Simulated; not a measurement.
# Charge state −1 of Sc_Sn in SnO2 (P4_2/mnm), part 2 of 2

Aim: the structure, spin and electronic states of Sc_Sn in SnO2 (P4_2/mnm) with charge −1. The model is a cell of 72 host atoms with 1 Sn taken out and 1 Sc put in.

Plane-wave PAW DFT, r2SCAN; relaxation and single points of a defect supercell at fixed charge in a uniform background.

So far: The structure; Relaxation, r2SCAN.

## 3. Single point

Level of this step: plane-wave PAW DFT, r2SCAN; single point of a charged defect supercell on the structure relaxed with r2SCAN; PAW set soft_1.

The relaxed structure is kept and the sampling changed to a 2×2×2 shifted mesh. This run also reports how far each state near the gap is spread.

The sampling is now a 2×2×2 shifted mesh.

File qm1.point/input.yaml:

```yaml
crystal:
  checkpoint: "../qm1.relax.run"
  host: checkpoint
total_charge: -1
basis:
  ecutwfc: 500
  xc_grid: 2
hamiltonian:
  xc: r2scan
  pseudopotentials: { kind: paw, paw: { folder: soft_1 } }
kpoints:
  mp_grid: { grid: [2, 2, 2], shift: [0.5, 0.5, 0.5] }
scf:
  occupations: { method: fermi_dirac, width: 0.01 }
  max_iter: 100
output:
  forces: true
  eigenvalues: true
  charged_corrections:
    epsilon: [4.6, 4.6, 4.91]
    static_epsilon: [13.48, 13.48, 10.42]
    defect_position: [0.5, 0.5, 0.666667]
  eigenstates: { localisation: true }
  populations: true
  band_densities: [{ bands: [v1, v1] }, { bands: [c1, c1] }]
  write_density: true
  write_potential: true
  volumetric_format: npy
  elf: true
checkpoint:
  read: "../qm1.relax.run"
  write: "../qm1.point.run"
  compress: false
  write_wavefunctions: false
  write_every: 100000
```

Command:

```bash
$ dft run input.yaml --threads 4 --pin off --max-ram 15073MiB --backend cpu --events-out ev --progress --plain --runs-dir out
```

Numbers of over 12 decimals in the logs are rounded to 6 here.

Output:

```text
[...]
crystal.checkpoint: the structure is that of <dir>, a `relax` run, at its step 4: its result, under r2scan at a charge of -1 e; 72 atoms read, 0 with a starting moment; crystal.structure_sha256 for this input is
[...]
Crystal: 72 atoms, lattice volume = 869.415 Å³
Basis set: ecut = 500 eV, 22119 PW (Γ), exchange–correlation on 144×144×144 points (8 copies of the dense FFT grid, shifted against one another)
Bands: 383, of which v1, the nominal top of the filled ones, is band 311 counted from 1 (310 counted from 0)
Symmetry: 1 space group operations
[...]
k-points: 4 of 8 (time reversal used)
[...]
Stability of the state it starts from, as read at its close in the unpolarized treatment: not read negative (Ritz values of 1 − χ₀K, real part plus size of imaginary part, from 1.0 to 1.3, by its mixing steps under no symmetry)
[...]
SCF iter   5: F=-168326.592234 eV  HF=-168326.592234 eV  |F-HF|=1.21e-8  |Δ(HF+E_count)|=   4.58e-8  Δρ=2.42e-6  dr2=3.64e-8  dr2_τ=4.64e-9  ethr=1.61e-11  ⟨swp⟩=13.5  Hψ=10623  notcnv=0
SCF 1 converged in 5 iterations: F = -168326.592234 eV  dr2 = 3.64e-8
[...]
SCF converged after 5 iterations
Free energy (F): -168326.592234 eV
[...]
Internal energy: -168326.592234 eV  (E = F + TS)
E sigma→0 (E₀):  -168326.592234 eV
Fermi energy:    10.269263 eV
[...]
--- Forces (eV/Å), atoms counted from 1 ---
  atom   1  Sn    -0.00301158    -0.00058600    -0.00054619
  atom   2  Sn     0.00030983     0.00011863     0.00646731
  [... 15 atoms left out ...]
  atom  18  O     -0.00275911    -0.00286459    -0.00036659
  [... 9 atoms left out ...]
  atom  28  O     -0.00464196     0.00018034     0.00113477
  [... 5 atoms left out ...]
  atom  34  O     -0.00075422     0.00399583    -0.00029648
  atom  35  O      0.00160730     0.00346104     0.00069088
  [... 9 atoms left out ...]
  atom  45  O      0.00077016    -0.00359629     0.00121300
  [... 5 atoms left out ...]
  atom  51  O      0.00508801    -0.00016989    -0.00076039
  [... 4 atoms left out ...]
  atom  56  Sn     0.00108253     0.00021376    -0.00082496
  [... 5 atoms left out ...]
  atom  62  Sn     0.00015791    -0.00031019     0.00070891
  [... 5 atoms left out ...]
  atom  68  Sc    -0.00055602    -0.00051540     0.00045550
  [... 2 atoms left out ...]
  atom  71  O      0.00278392     0.00249549     0.00051279
  [... 1 atom left out ...]
  max |Σ_I F_I| component: 1.14e-3 eV/Å
[...]
F Makov-Payne    = n/a  (the rows are of the electrons' constant alone; dft place-levels tells what screens the charge)
[...]
--- Band table (eV) ---
[...]
[... further k-points left out ...]
--- Löwdin populations: 72 sites ---
  site symbol       q [e]
     0     Sn     12.1529
     1     Sn     12.1553
  [... 15 atoms left out ...]
    17      O      6.8453
  [... 9 atoms left out ...]
    27      O      6.8552
  [... 5 atoms left out ...]
    33      O      6.8552
    34      O      6.8679
  [... 9 atoms left out ...]
    44      O      6.8552
  [... 5 atoms left out ...]
    50      O      6.8552
  [... 4 atoms left out ...]
    55     Sn     12.1559
  [... 5 atoms left out ...]
    61     Sn     12.1559
  [... 5 atoms left out ...]
    67     Sc      9.7006
  [... 2 atoms left out ...]
    70      O      6.8453
  [... 1 atom left out ...]
  spilling = 0.005046 (of n_electrons = 622.000000)
--- Band densities, each state counted as filled ---
  window                                       electrons  max residual (eV)  cut levels
  bands: [v1, v1]                               2.000000             3.3e-9           0
  bands: [c1, c1]                               2.000000             2.4e-4           0
```

Wall time 2.8 min (4 threads of Arm Neoverse V1, shared host); peak memory 7.2 GiB; 11 min of CPU time.

The column dr2 measures how far the density is from self-consistency, as an energy; F and HF (Harris–Foulkes) agree once it is small.

Under r2SCAN at a 2×2×2 shifted mesh the largest force component on this structure is 0.01 eV/Å.

States next to the filling edge at the first k-point, on the run's own zero (eigenstates.tsv). The participation number counts the atoms that a state is spread over, of 72; bands count from 0.

```
spin  band  energy (eV)  occupation  participation  largest share on  share
both   305        8.276        2.00           32.1               O30   0.05
both   306        8.293        2.00           38.3               O18   0.05
both   307        8.399        2.00           23.2               O34   0.08
both   308        8.401        2.00           27.3               O18   0.08
both   309        8.471        2.00           19.0               O18   0.09
both   310        8.730        2.00           32.0               O28   0.06
both   311       11.806        0.00           68.4               Sn1   0.02
both   312       13.223        0.00           47.1              Sn20   0.04
both   313       13.354        0.00           50.0              Sn56   0.04
both   314       13.523        0.00           58.5               Sn7   0.04
both   315       13.941        0.00           56.5              Sn13   0.03
```

Under r2SCAN at the first k-point of a 2×2×2 shifted mesh, the highest filled state is spread over 32 of 72 atoms, and the lowest empty one, 3.08 eV above it, is spread over 68 of 72 atoms.

Valence electrons by atom (Löwdin), nearest atoms first, with the excess over far atoms of the same element, which can also hold differences between inequivalent host sites (the log counts sites from 0):

```
atom  distance from the centre (Å)  electrons  excess
Sc68                          0.01      9.701       -
 O18                          2.09      6.845  -0.024
 O71                          2.09      6.845  -0.024
 O34                          2.09      6.855  -0.014
 O51                          2.10      6.855  -0.014
 O28                          2.11      6.855  -0.014
 O45                          2.11      6.855  -0.014
Sn56                          3.18     12.156   0.003
```

Smooth density of the highest filled band in the ab plane at fractional z = 0.667, through the centre, with atoms of Sn and O and Sc within 0.45 Å of it.

Values in Å⁻³, 13 rows by 16 columns, each cell a mean:
```
0.00 0.00 0.00 0.00 0.00 0.00 0.00 0.00 0.00 0.00 0.00 0.00 0.00 0.00 0.00 0.00
0.00 0.00 0.00 0.00 0.01 0.04 0.01 0.00 0.00 0.00 0.00 0.00 0.01 0.03 0.01 0.00
0.00 0.00 0.00 0.00 0.00 0.02 0.02 0.00 0.00 0.00 0.00 0.00 0.00 0.01 0.02 0.00
0.00 0.01 0.02 0.00 0.00 0.00 0.00 0.00 0.00 0.03 0.07 0.00 0.00 0.00 0.00 0.00
0.00 0.01 0.04 0.02 0.00 0.00 0.00 0.00 0.00 0.03 0.12 0.09 0.01 0.00 0.00 0.00
0.00 0.00 0.01 0.01 0.00 0.00 0.00 0.00 0.00 0.00 0.02 0.02 0.00 0.00 0.00 0.00
0.00 0.00 0.00 0.00 0.00 0.00 0.00 0.00 0.00 0.00 0.00 0.00 0.00 0.00 0.00 0.00
0.00 0.00 0.00 0.00 0.02 0.06 0.00 0.00 0.00 0.00 0.00 0.00 0.01 0.02 0.00 0.00
0.00 0.00 0.00 0.00 0.03 0.13 0.08 0.01 0.00 0.00 0.00 0.00 0.01 0.03 0.03 0.00
0.00 0.00 0.00 0.00 0.00 0.02 0.03 0.00 0.00 0.00 0.00 0.00 0.00 0.00 0.01 0.00
0.00 0.01 0.03 0.01 0.00 0.00 0.00 0.00 0.00 0.01 0.04 0.01 0.00 0.00 0.00 0.00
0.00 0.00 0.02 0.02 0.00 0.00 0.00 0.00 0.00 0.00 0.02 0.02 0.00 0.00 0.00 0.00
0.00 0.00 0.00 0.00 0.00 0.00 0.00 0.00 0.00 0.00 0.00 0.00 0.00 0.00 0.00 0.00
```
Columns run along a (9.5 Å), rows up along b (9.5 Å). Atoms in or near the plane, at fractional coordinates: Sn at (0.00, 0.00), O at (0.15, 0.15), O at (0.34, 0.34), Sn at (0.00, 0.50), O at (0.15, 0.65), O at (0.35, 0.85), Sn at (0.50, 0.00), O at (0.65, 0.15), O at (0.85, 0.35), Sc at (0.50, 0.50), O at (0.66, 0.66), O at (0.85, 0.85).

Smooth density of the lowest empty band in the ab plane at fractional z = 0.667, through the centre, with atoms of Sn and O and Sc within 0.45 Å of it.

Ten even steps from '0' (-0.004 Å⁻³) to '9' (0.058 Å⁻³), each cell a mean:
```
011100000011100111000000110
111100000001111111000000011
111100002320111110000123101
000000013631000000000135200
000000001210000000000012100
000000000000000000000000000
000111000000000001210000000
001353000000000014940000000
101342000000000012420000011
110111000000000011000000111
111100000000000000000001111
001100000000010000000001110
011100000000000000000000110
111100000000000000000000011
111000001111000000000122101
000000016720000000000155200
000000014620000000000123100
000000001100000000000000000
000010000000000001100000000
001232000000000013410000000
101352000000111014420000011
110111000011111101100000111
111000000011111110000001111
001100000011000111000001110
```
Columns run along a (9.5 Å), rows up along b (9.5 Å). Atoms in or near the plane, at fractional coordinates: Sn at (0.00, 0.00), O at (0.15, 0.15), O at (0.34, 0.34), Sn at (0.00, 0.50), O at (0.15, 0.65), O at (0.35, 0.85), Sn at (0.50, 0.00), O at (0.65, 0.15), O at (0.85, 0.35), Sc at (0.50, 0.50), O at (0.66, 0.66), O at (0.85, 0.85).

Electrostatic potential energy in the ab plane at fractional z = 0.667, through the centre, with atoms of Sn and O and Sc within 0.45 Å of it. With pseudopotentials it is smooth inside the atoms' cores, unlike the true potential.

Ten even steps from '0' (-29 eV) to '9' (16 eV), each cell a mean:
```
942799999973497248999998527
225899999776222378999987742
678999983016766789999610376
899999971005999999998400279
999999883138999999988621599
999998888899999999988888999
999646888999999985478899999
996101799999999940038999999
885001799999888830039999988
356436999988655774589999864
524799999985100378999998623
962699999973000168999998439
942799999984000168999998527
225899999887422579999987742
678999983127877889999610376
899999970005999999998400289
999999883138999999988611599
999998888899999999988888999
999757888999999985578899999
996101799999999830048999999
885001799998888820049999988
356436999987534663489999864
524799999974254268999998624
962699999972699348999998439
```
Columns run along a (9.5 Å; values clipped at the 3rd and 97th percentile), rows up along b (9.5 Å). Atoms in or near the plane, at fractional coordinates: Sn at (0.00, 0.00), O at (0.15, 0.15), O at (0.34, 0.34), Sn at (0.00, 0.50), O at (0.15, 0.65), O at (0.35, 0.85), Sn at (0.50, 0.00), O at (0.65, 0.15), O at (0.85, 0.35), Sc at (0.50, 0.50), O at (0.66, 0.66), O at (0.85, 0.85).

From the caveats of place-levels on the r2SCAN run of this state at a 2×2×2 shifted mesh, each cut to its opening words:

- charge −1: it parts from the run at its places by a charge that spreads by about 3 Å along one vector (1.7 Å or more is wide), by its potential at epsilon [4.6, 4.6, [...]

## 4. Results

```
charge                                                                 : −1
total moment                                                           : none, the run has no spin polarisation
energy gained in the first finished relaxation of this state as set up : 1.77 eV, from the randomly displaced start
largest displacement from the ideal sites                              : 0.04 Å
neighbours of Sc68                                                     : O 2.09, O 2.09, O 2.10, O 2.10, O 2.10, O 2.10 Å
move of Sc68 off its site                                              : 0.00 Å
highest filled state at the first k-point                              : spread over 32 of 72 atoms
lowest empty state at the first k-point                                : 3.08 eV above it, spread over 68 of 72 atoms
```

In words: At charge −1 the cell relaxes by 1.77 eV from its start (a figure that depends in part on that start) in its first finished relaxation; after the last one (r2SCAN) atoms stand up to 0.04 Å from the ideal sites; at the first k-point the highest filled state is spread over 32 of 72 atoms and the lowest empty one lies 3.08 eV above it. place-levels (r2SCAN) holds charge −1 at 0 μB, and puts (−1/−2) at 1.81 eV (with band filling) above the valence top, with a gap of 1.80 eV. The energy fell by 1.772 eV from the randomly displaced start; against the sites as typed, O45 ends farthest off, by 0.04 Å, once the mean shift is taken out. Against a neutral run at the same places, place-levels reads the difference in charge as wide (3.05 Å where it is widest against the cell, wide from 1.66 Å); the carrier so read can be that of either run. Keep in mind: r2SCAN makes the gap too small and tends to spread out bound carriers; spin–orbit coupling, which can matter with heavy atoms, is left out.

[Logs are printed without paths, hosts, clocks, repeated set-up lines and the standing remarks that a program may print on its own settings, such as how far it seeks lower states.]

[Hosts, paths, dates, database ids (printed as entryN), source tags and the programs' standing remarks are cut or masked in the printed files.]

[A defect's name tells the site on which it was built; relaxed atoms can leave that site.]

[For some hosts the program warned that the k-mesh of the response run may be too coarse for force constants and the static dielectric constant; such warnings are not shown here.]
